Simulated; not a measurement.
## WSO (model structure) sheet: optical absorption

A sheet has no bulk dielectric constant, so the results for WSO (model structure) are given per area. The cell was made here by substitution or stacking, whether or not such a phase is known.

Calculated with an electronic-structure code; DFT, PBE, plane-wave PAW, default files, scalar-relativistic, independent-particle optical response without local fields.

### Step 1. Starting point

The cell holds 3 atoms: 1 W, 1 S and 1 O. Its edges and angles: a = 2.883 Å, b = 2.883 Å, c = 29.449 Å, α = 90.0°, β = 90.0°, γ = 120.0°. The S of the upper face replaced by O in a single layer of WS2. Vacuum lies along c. The height across the vacuum is the one that the program set for its solve, not the one typed.

### Step 2. Relaxation

Spectra hang on bond lengths, so the cell is first brought to its minimum.

This step: DFT, PBE, plane-wave PAW, default files, scalar-relativistic, relaxation.

The input, input.yaml:

```yaml
crystal:
  lattice:
    - [2.88313619, 0.0, 0.0]
    - [-1.44156809, 2.49686918, 0.0]
    - [0.0, 0.0, 19.11892362]
  atoms:
    - { symbol: W, position: [0.66666667, 0.33333333, 0.5] }
    - { symbol: S, position: [0.0, 0.0, 0.42612978] }
    - { symbol: O, position: [0.0, 0.0, 0.57387022] }
  periodic: [true, true, false]
kpoints:
  mp_grid: { grid: [11, 11, 1] }
scf:
  occupations: { method: fermi_dirac, width: 0.05 }
hamiltonian:
  xc: pbe
  pseudopotentials: { kind: paw }
output:
  forces: true
  stress: true
relax:
  f_tol: 0.02
  max_steps: 50
  cell: {}
```

The run is started by

```
> dft run input.yaml --threads 4 --pin off --max-ram 8192MiB --backend cpu --events-out ev --progress --plain --runs-dir out
```

Numbers of over 12 decimals in the logs are rounded to 6 here.

Log:

```text
Warning: crystal.periodic: the lattice vector that does not repeat stood 0.000° off the slab's normal, 19.119 Å along it as the deck builds it. The run solves the slab on a vector along the normal, 29.449 Å long, with every atom where it was (on the deck's vector they left 16.29 Å outside them, and the widest stretch free of ions among them is 1.41 Å). A fractional position that the run reports is one of the run's ce [...]
crystal.periodic: the lattice vector that does not repeat stood 0.000° off the slab's normal, 19.119 Å along it as the deck builds it. The run solves the slab on a vector along the normal, 29.449 Å long, with every atom where it was (on the deck's vector they left 16.29 Å outside them, and the widest stretch free of ions among them is 1.41 Å). A fractional position that the run reports is one of the run's cell, which [...]
Engine: dft, x86_64-unknown-linux-gnu
Pseudopotentials: kind: paw
Pseudopotential: W, paw, valence charge 14, recommended cutoff 420 eV (normal), W.paw
Pseudopotential: S, paw, valence charge 6, recommended cutoff 420 eV (normal), S.paw
Pseudopotential: O, paw, valence charge 6, recommended cutoff 420 eV (normal), O.paw
Functional definition: PBE
  parameter kappa = 0.804
  parameter beta = 0.066725
  exchange = pbe_x(kappa = kappa, mu = beta*pi^2/3)
  correlation = pbe_c(beta = beta)
Crystal: 3 atoms, lattice volume = 212.000 Å³
Basis set: ecut = 420 eV, 4143 PW (Γ), exchange–correlation on 40×40×400 points (8 copies of the dense FFT grid, shifted against one another)
Bands: 17, of which v1, the nominal top of the filled ones, is band 13 counted from 1 (12 counted from 0)
Symmetry: 6 space group operations
Space group: P3m1 (ITA 156), of the structure as read, at distance tolerance 6.0e-5 Å
k-points: 16 of 121 (time reversal used)
Non-local potential: W, projectors of the file, l = 0: 3, l = 1: 2, l = 2: 2, l = 3: 1
Non-local potential: S, projectors of the file, l = 0: 2, l = 1: 2, l = 2: 2
Non-local potential: O, projectors of the file, l = 0: 2, l = 1: 2, l = 2: 1
PAW form: soft (Blöchl's): semilocal exchange-correlation on the pseudo side does not see the compensation charge
PAW one-centre angular grid: W, 590 points (default); XC on 64 Gauss nodes
PAW one-centre angular grid: S, 110 points (default); XC on 64 Gauss nodes
PAW one-centre angular grid: O, 110 points (default); XC on 64 Gauss nodes
Initial density: superposition of atomic densities (neutral atoms: chi_scale 0, normalization atom), corrected by the library's trained network
Initial wavefunctions: pseudopotential atomic-orbital guess
Functional: x = pbe(κ = 0.804, μ = 0.219515), c = pbe(β = 0.066725)
SCF iter   1: F=—  HF=-11854.263388 eV  |F-HF|=—  |Δ(HF+E_count)|=         —  Δρ=1.21e-2  dr2=1.42e0  ethr=1.77e-3  ⟨swp⟩=15.5  Hψ=3020  notcnv=0
preconditioner: auto → Resta (q_TF=auto, 1.923 Å⁻¹)  ε∞=2.1  [insulator: Δε(μ)=2.090 eV  Ē_g=10.313 eV  σ=0.050 eV  W_gap=1.00  n_scr=18 (ndim 8)  ℏωp=10.8 eV  f_vac=0.789  D(μ)=0.00/eV (n_scr^D=0)  ε∞_Penn≈2.1  vacuum switching on, ρ_ref=7.7e-3 e/Å³]
SCF iter   2: F=—  HF=-11854.650430 eV  |F-HF|=—  |Δ(HF+E_count)|=   3.87e-1  Δρ=2.63e-2  dr2=4.81e0  ethr=1.77e-3  ⟨swp⟩=6.2  Hψ=1024  notcnv=0  recentre
SCF iter   3: F=—  HF=-11854.137676 eV  |F-HF|=—  |Δ(HF+E_count)|=   5.13e-1  Δρ=2.95e-3  dr2=1.03e-2  ethr=1.77e-3  ⟨swp⟩=4.8  Hψ=764  notcnv=0
SCF iter   4: F=—  HF=-11854.146407 eV  |F-HF|=—  |Δ(HF+E_count)|=   8.73e-3  Δρ=3.15e-3  dr2=4.48e-2  ethr=3.96e-5  ⟨swp⟩=4.3  Hψ=972  notcnv=0
SCF iter   5: F=—  HF=-11854.141489 eV  |F-HF|=—  |Δ(HF+E_count)|=   4.92e-3  Δρ=7.56e-4  dr2=6.09e-3  ethr=3.96e-5  ⟨swp⟩=3.3  Hψ=555  notcnv=0
SCF iter   6: F=—  HF=-11854.141018 eV  |F-HF|=—  |Δ(HF+E_count)|=   4.71e-4  Δρ=2.56e-4  dr2=3.25e-4  ethr=2.34e-5  ⟨swp⟩=2.2  Hψ=368  notcnv=0
SCF iter   7: F=—  HF=-11854.141050 eV  |F-HF|=—  |Δ(HF+E_count)|=   3.17e-5  Δρ=9.04e-5  dr2=6.88e-5  ethr=1.25e-6  ⟨swp⟩=3.4  Hψ=608  notcnv=0
SCF iter   8: F=—  HF=-11854.140978 eV  |F-HF|=—  |Δ(HF+E_count)|=   7.16e-5  Δρ=3.69e-5  dr2=8.89e-6  ethr=2.65e-7  ⟨swp⟩=3.6  Hψ=563  notcnv=0
SCF iter   9: F=—  HF=-11854.140977 eV  |F-HF|=—  |Δ(HF+E_count)|=   1.12e-6  Δρ=1.65e-5  dr2=1.16e-6  ethr=3.42e-8  ⟨swp⟩=2.2  Hψ=431  notcnv=0
SCF iter  10: F=-11854.140977 eV  HF=-11854.140977 eV  |F-HF|=1.87e-8  |Δ(HF+E_count)|=   1.30e-8  Δρ=2.85e-6  dr2=2.25e-8  ethr=3.85e-10  ⟨swp⟩=7.4  Hψ=1907  notcnv=0
SCF 1 converged in 10 iterations: F = -11854.140977 eV  dr2 = 2.25e-8
  greatest PAW one-centre occupation: 0.999 electrons in one spin orbital (limit 2), on the W atom at site 0 (counted from 0), in its partial waves of l = 0
relax step   1: F+E_penalty+E_count = -11854.14097714 eV  Δ(F+E_penalty+E_count) = +0.000e0 eV  max|allowed force component| = 1.122e1 eV/Å  Δτ_max = 0.0000 Å  P = +20.159 N/m  Ω = 212.000 Å³  fix = [c, alpha, beta]  reactions: c +0.000 N/m  (10 SCF iters, dr2 threshold 1.00e-7 eV, accepted)
Crystal: 3 atoms, lattice volume = 233.201 Å³
Basis set: ecut = 420 eV, 4479 PW (Γ), exchange–correlation on 40×40×400 points (8 copies of the dense FFT grid, shifted against one another)
Initial density: handed on by an earlier stage of this run
Initial wavefunctions: those handed on with the density
iter 1 solved again at ethr=2.04e-3 eV; its pass at ethr=3.10e-3 eV (dr2=5.29e-1 eV) is discarded
SCF iter   1: F=—  HF=-11855.732896 eV  |F-HF|=—  |Δ(HF+E_count)|=         —  Δρ=1.65e-2  dr2=5.29e-1  ethr=2.04e-3  ⟨swp⟩=1.1  Hψ=3045  notcnv=0
preconditioner: auto → none  [insulator: Δε(μ)=1.333 eV  Ē_g=10.255 eV  σ=0.050 eV  W_gap=1.00  n_scr=16 (ndim 8)  ℏωp=10.3 eV  f_vac=0.789  D(μ)=0.00/eV (n_scr^D=0)  ε∞_Penn≈2.0]
SCF iter   2: F=—  HF=-11855.697973 eV  |F-HF|=—  |Δ(HF+E_count)|=   3.49e-2  Δρ=1.13e-2  dr2=7.14e-1  ethr=2.04e-3  ⟨swp⟩=4.0  Hψ=699  notcnv=0
SCF iter   3: F=—  HF=-11855.642270 eV  |F-HF|=—  |Δ(HF+E_count)|=   5.57e-2  Δρ=5.44e-3  dr2=4.71e-1  ethr=2.04e-3  ⟨swp⟩=4.2  Hψ=682  notcnv=0
SCF iter   4: F=—  HF=-11855.598640 eV  |F-HF|=—  |Δ(HF+E_count)|=   4.36e-2  Δρ=3.48e-3  dr2=2.17e-2  ethr=1.81e-3  ⟨swp⟩=2.7  Hψ=428  notcnv=0
SCF iter   5: F=—  HF=-11855.596840 eV  |F-HF|=—  |Δ(HF+E_count)|=   1.80e-3  Δρ=1.99e-3  dr2=4.28e-3  ethr=8.35e-5  ⟨swp⟩=3.3  Hψ=682  notcnv=0
SCF iter   6: F=—  HF=-11855.597743 eV  |F-HF|=—  |Δ(HF+E_count)|=   9.02e-4  Δρ=7.34e-4  dr2=1.15e-3  ethr=1.65e-5  ⟨swp⟩=3.4  Hψ=629  notcnv=0
SCF iter   7: F=—  HF=-11855.597691 eV  |F-HF|=—  |Δ(HF+E_count)|=   5.17e-5  Δρ=3.70e-4  dr2=3.20e-4  ethr=4.44e-6  ⟨swp⟩=1.9  Hψ=382  notcnv=0
[...]
SCF iter   1: F=—  HF=-11855.675160 eV  |F-HF|=—  |Δ(HF+E_count)|=         —  Δρ=3.90e-3  dr2=3.07e-2  ethr=1.29e-4  ⟨swp⟩=3.9  Hψ=2809  notcnv=0
preconditioner: auto → none  [insulator: Δε(μ)=1.732 eV  Ē_g=10.067 eV  σ=0.050 eV  W_gap=1.00  n_scr=16 (ndim 8)  ℏωp=10.4 eV  f_vac=0.787  D(μ)=0.00/eV (n_scr^D=0)  ε∞_Penn≈2.1]
SCF iter   2: F=—  HF=-11855.668806 eV  |F-HF|=—  |Δ(HF+E_count)|=   6.35e-3  Δρ=1.76e-3  dr2=3.78e-2  ethr=1.18e-4  ⟨swp⟩=3.2  Hψ=604  notcnv=0
SCF iter   3: F=—  HF=-11855.676770 eV  |F-HF|=—  |Δ(HF+E_count)|=   7.96e-3  Δρ=2.59e-3  dr2=1.20e-1  ethr=1.18e-4  ⟨swp⟩=4.4  Hψ=661  notcnv=0  recentre
SCF iter   4: F=—  HF=-11855.664991 eV  |F-HF|=—  |Δ(HF+E_count)|=   1.18e-2  Δρ=7.07e-4  dr2=3.49e-4  ethr=1.18e-4  ⟨swp⟩=3.4  Hψ=573  notcnv=0
SCF iter   5: F=—  HF=-11855.665210 eV  |F-HF|=—  |Δ(HF+E_count)|=   2.19e-4  Δρ=3.42e-4  dr2=4.98e-4  ethr=1.34e-6  ⟨swp⟩=4.3  Hψ=715  notcnv=0
SCF iter   6: F=—  HF=-11855.665141 eV  |F-HF|=—  |Δ(HF+E_count)|=   6.92e-5  Δρ=1.24e-4  dr2=6.68e-5  ethr=1.34e-6  ⟨swp⟩=2.8  Hψ=435  notcnv=0
SCF iter   7: F=—  HF=-11855.665106 eV  |F-HF|=—  |Δ(HF+E_count)|=   3.45e-5  Δρ=5.87e-5  dr2=5.17e-6  ethr=2.57e-7  ⟨swp⟩=3.2  Hψ=514  notcnv=0
SCF iter   8: F=—  HF=-11855.665106 eV  |F-HF|=—  |Δ(HF+E_count)|=   3.38e-7  Δρ=2.00e-5  dr2=1.70e-6  ethr=1.99e-8  ⟨swp⟩=3.6  Hψ=665  notcnv=0
SCF iter   9: F=-11855.665106 eV  HF=-11855.665106 eV  |F-HF|=1.87e-7  |Δ(HF+E_count)|=   2.92e-7  Δρ=6.78e-6  dr2=2.05e-7  ethr=1.15e-9  ⟨swp⟩=6.2  Hψ=1561  notcnv=0
SCF 3 converged in 9 iterations: F = -11855.665106 eV  dr2 = 2.05e-7
relax step   3: F+E_penalty+E_count = -11855.66510567 eV  Δ(F+E_penalty+E_count) = -6.742e-2 eV  max|allowed force component| = 1.708e-1 eV/Å  Δτ_max = 0.0610 Å  P = +0.170 N/m  Ω = 229.252 Å³  energy of the carried Pulay correction = -6.872e-3 eV  fix = [c, alpha, beta]  reactions: c +0.000 N/m  (9 SCF iters, dr2 threshold 3.00e-7 eV, accepted)
[...]
relax step   4: F+E_penalty+E_count = -11855.66568196 eV  Δ(F+E_penalty+E_count) = -5.763e-4 eV  max|allowed force component| = 1.520e-2 eV/Å  Δτ_max = 0.0067 Å  P = -0.160 N/m  Ω = 230.126 Å³  energy of the carried Pulay correction = -7.206e-3 eV  fix = [c, alpha, beta]  reactions: c -0.000 N/m  (9 SCF iters, dr2 threshold 3.00e-7 eV, accepted)
[...]
relax step   5: F+E_penalty+E_count = -11855.66579068 eV  Δ(F+E_penalty+E_count) = -1.087e-4 eV  max|allowed force component| = 7.078e-3 eV/Å  Δτ_max = 0.0001 Å  P = -0.039 N/m  Ω = 229.943 Å³  energy of the carried Pulay correction = -7.136e-3 eV  fix = [c, alpha, beta]  reactions: c -0.000 N/m  (6 SCF iters, dr2 threshold 3.87e-8 eV, accepted)
[...]
relax step   6: F+E_penalty+E_count = -11855.67707045 eV  Δ(F+E_penalty+E_count) = -1.128e-2 eV  max|allowed force component| = 7.483e-3 eV/Å  Δτ_max = 0.0000 Å  P = +0.215 N/m  Ω = 229.943 Å³  fix = [c, alpha, beta]  reactions: c +0.000 N/m  stress off target by 2.15e-1 N/m on what of the cell is left free  SCF on the basis re-selected at this cell (its energy is not comparable with the rows above)  (11 SCF iters)
[...]
relax step   7: F+E_penalty+E_count = -11855.67702606 eV  Δ(F+E_penalty+E_count) = +4.439e-5 eV  max|allowed force component| = 3.564e-4 eV/Å  Δτ_max = 0.0011 Å  P = +0.013 N/m  Ω = 230.330 Å³  energy of the carried Pulay correction = -1.425e-4 eV  fix = [c, alpha, beta]  reactions: c +0.000 N/m  (6 SCF iters, dr2 threshold 7.01e-8 eV, accepted)
iter 1 solved again at ethr=2.59e-7 eV; its pass at ethr=3.10e-3 eV (dr2=6.74e-5 eV) is discarded
SCF iter   1: F=—  HF=-11855.677107 eV  |F-HF|=—  |Δ(HF+E_count)|=         —  Δρ=1.01e-5  dr2=2.03e-8  ethr=2.59e-7  ⟨swp⟩=6.9  Hψ=4297  notcnv=0
eigensolver tolerance schedule: the retry pair's looser diagonalisation over-reported the residual by 3314.18 of it (diagonalisation noise at 0.38 of the residual, at the tolerance the schedule requests for it); recorded, not acted on — ethr = c·dr2/N_el stays at c = 1.0e-1
preconditioner: auto → none  [insulator: Δε(μ)=1.654 eV  Ē_g=10.040 eV  σ=0.050 eV  W_gap=1.00  n_scr=16 (ndim 8)  ℏωp=10.4 eV  f_vac=0.788  D(μ)=0.00/eV (n_scr^D=0)  ε∞_Penn≈2.1]
SCF iter   2: F=—  HF=-11855.677119 eV  |F-HF|=—  |Δ(HF+E_count)|=   1.24e-5  Δρ=5.19e-6  dr2=4.30e-8  ethr=7.81e-11  ⟨swp⟩=6.8  Hψ=1141  notcnv=0
SCF iter   3: F=—  HF=-11855.677131 eV  |F-HF|=—  |Δ(HF+E_count)|=   1.20e-5  Δρ=4.58e-6  dr2=1.19e-7  ethr=7.81e-11  ⟨swp⟩=4.3  Hψ=604  notcnv=0  recentre
SCF iter   4: F=—  HF=-11855.677143 eV  |F-HF|=—  |Δ(HF+E_count)|=   1.18e-5  Δρ=1.96e-6  dr2=4.52e-9  ethr=7.81e-11  ⟨swp⟩=3.8  Hψ=508  notcnv=0
SCF iter   5: F=—  HF=-11855.677149 eV  |F-HF|=—  |Δ(HF+E_count)|=   6.55e-6  Δρ=7.25e-7  dr2=2.13e-10  ethr=1.74e-11  ⟨swp⟩=3.2  Hψ=505  notcnv=0
SCF iter   6: F=—  HF=-11855.677151 eV  |F-HF|=—  |Δ(HF+E_count)|=   1.43e-6  Δρ=3.21e-7  dr2=4.04e-11  ethr=1.00e-12  ⟨swp⟩=4.0  Hψ=622  notcnv=0
SCF iter   7: F=-11855.677151 eV  HF=-11855.677151 eV  |F-HF|=1.34e-8  |Δ(HF+E_count)|=   6.66e-7  Δρ=5.92e-8  dr2=6.78e-12  ethr=1.00e-12  ⟨swp⟩=12.7  Hψ=2080  notcnv=0
SCF 8 converged in 7 iterations: F = -11855.677151 eV  dr2 = 6.78e-12
relax step   8: F+E_penalty+E_count = -11855.67715138 eV  Δ(F+E_penalty+E_count) = -1.253e-4 eV  max|allowed force component| = 3.621e-4 eV/Å  Δτ_max = 0.0000 Å  P = +0.015 N/m  Ω = 230.330 Å³  fix = [c, alpha, beta]  reactions: c +0.000 N/m  stress off target by 1.46e-2 N/m on what of the cell is left free  SCF on the basis re-selected at this cell (its energy is not comparable with the rows above)  (7 SCF iters)
basis re-selected at this cell: Δ(F+E_penalty+E_count) = -1.253e-4 eV, ΔP = +0.001 N/m vs the last step (what re-selecting the basis moved, of the pressure what is left beyond the Pulay correction that the steps carried, after the strain that the cell walked since its last selection, with what the two solves' SCF thresholds leave and, on support functions, any second-order correction that the steps lacked; it is no m [...]
SCF converged after 7 iterations
Free energy (F): -11855.677151 eV
Harris-Foulkes:  -11855.677151 eV  (|F-HF|=1.34e-8)
Internal energy: -11855.677151 eV  (E = F + TS)
E sigma→0 (E₀):  -11855.677151 eV
Fermi energy:    -4.829304 eV
--- Per-component energies (eV) ---
  E_band       = -656.012149
  E_kinetic    = 732.639874
  E_local      = -49149.769465  (includes V_loc(G=0)·N_el)
  E_nonlocal   = 76.054983
  E_hartree    = 24135.355923
  E_xc         = -438.077836
  E_vxc        = -420.693380  (∫ρ·V_xc dr)
  E_paw        = -9320.191085  (= ΣΔE_a)
  E_vpaw       = -164.958415  (= ΣTr[D̂ρ^β])
  E_aug_tail   = 0.002361  (compensation charges beyond the density's cutoff)
  E_ewald      = 22108.308092
  E_smearing   = -0.000000  (= −TS)
  E_closure    = 0.000000  (closes the sum)
  Σ components = -11855.677151   (vs F -11855.677151, Δ=0.00e0)
--- Forces (eV/Å), atoms counted from 1 ---
  atom   1  W     -0.00000000    -0.00000000     0.00026332
  atom   2  S     -0.00000000    -0.00000000     0.00009882
  atom   3  O     -0.00000000    -0.00000000    -0.00036210
  max |Σ_I F_I| component: 4.12e-8 eV/Å
--- 2D stress c σ (N/m, compression-positive) ---
        0.014643      -0.000000       0.000000
       -0.000000       0.014643      -0.000000
        0.000000      -0.000000       0.000000
  P = ½ c Tr σ = 0.0146 N/m
--- Relaxed structure (6 steps of the walk, 6 accepted, 2 SCFs on fresh bases) ---
  F+E_penalty+E_count = -11855.67715138 eV   max|allowed force component| = 3.621e-4 eV/Å   (the final SCF, on the basis selected at the relaxed cell)
  cell:  # Å, volume = 230.3297 Å³
    - [3.005193, -3.008961072239864e-9, 0]
    - [-1.502596, 2.602573, 0]
    - [0, 0, 29.449276]
  atoms:
    - { symbol: W, position: [0.666667, 0.333333, 0.329917] }
    - { symbol: S, position: [-1.161798645955021e-17, -6.216934057219386e-17, 0.274403] }
    - { symbol: O, position: [-1.135729755296966e-17, -6.234739440598292e-17, 0.369503] }
```

The job ended after 14 s (4 threads of Intel Xeon Platinum 8488C (Sapphire Rapids), shared host; peak memory 0.53 GiB; 49 s of CPU time).

With the open boundary the program solves in a cell lengthened to 29.4 Å along the normal; volumes below are of that cell.

Relaxation path:

```tsv
step	energy less that of the first step (eV)	largest force component (eV/Å)	volume (Å³)
1	0.0000	11.2237	212.00
2	-1.4567	1.6181	233.20
3	-1.5241	0.1708	229.25
4	-1.5247	0.0152	230.13
5	-1.5248	0.0071	229.94
6*	-1.5361	0.0075	229.94
7	-1.5360	0.0004	230.33
8*	-1.5362	0.0004	230.33
```

Relaxation steps marked * repeat the geometry before them on a plane-wave basis chosen anew for their cell, so energy and pressure can jump there.

The run keeps the 6 symmetry operations that it works with, so distortions that break them were not tested.

```tsv
cell as run	before	after	change
a (Å)	2.883	3.005	+4.2 %
b (Å)	2.883	3.005	+4.2 %
```

The atoms that moved most (Å, along periodic axes as changes of fractional coordinates times the final cell, across vacuum about the mean position):

```tsv
atom	dx	dy	dz	length
W1	0.000	0.000	0.156	0.156
O3	0.000	0.000	-0.090	0.090
S2	0.000	0.000	-0.066	0.066
```

The relaxed structure:

```cif
data_structure
_symmetry_space_group_name_H-M 'P 1'
_symmetry_Int_Tables_number 1
_cell_length_a 3.0052
_cell_length_b 3.0052
_cell_length_c 29.4493
_cell_angle_alpha 90.000
_cell_angle_beta 90.000
_cell_angle_gamma 120.000
_cell_volume 230.33
loop_
_atom_site_label
_atom_site_type_symbol
_atom_site_fract_x
_atom_site_fract_y
_atom_site_fract_z
_atom_site_occupancy
W1 W 0.66667 0.33333 0.32992 1
S2 S 0.00000 0.00000 0.27440 1
O3 O 0.00000 0.00000 0.36950 1
```

The relaxation ends with a largest force component of 3.6e-4 eV/Å.

(Part 1 of 2 ends here.)

[Logs are printed without paths, hosts, clocks, repeated set-up lines and the standing remarks that a program may print on its own settings, such as how far it seeks lower states.]

[Hosts, paths, dates, database ids (printed as entryN), source tags and the programs' standing remarks are cut or masked in the printed files.]
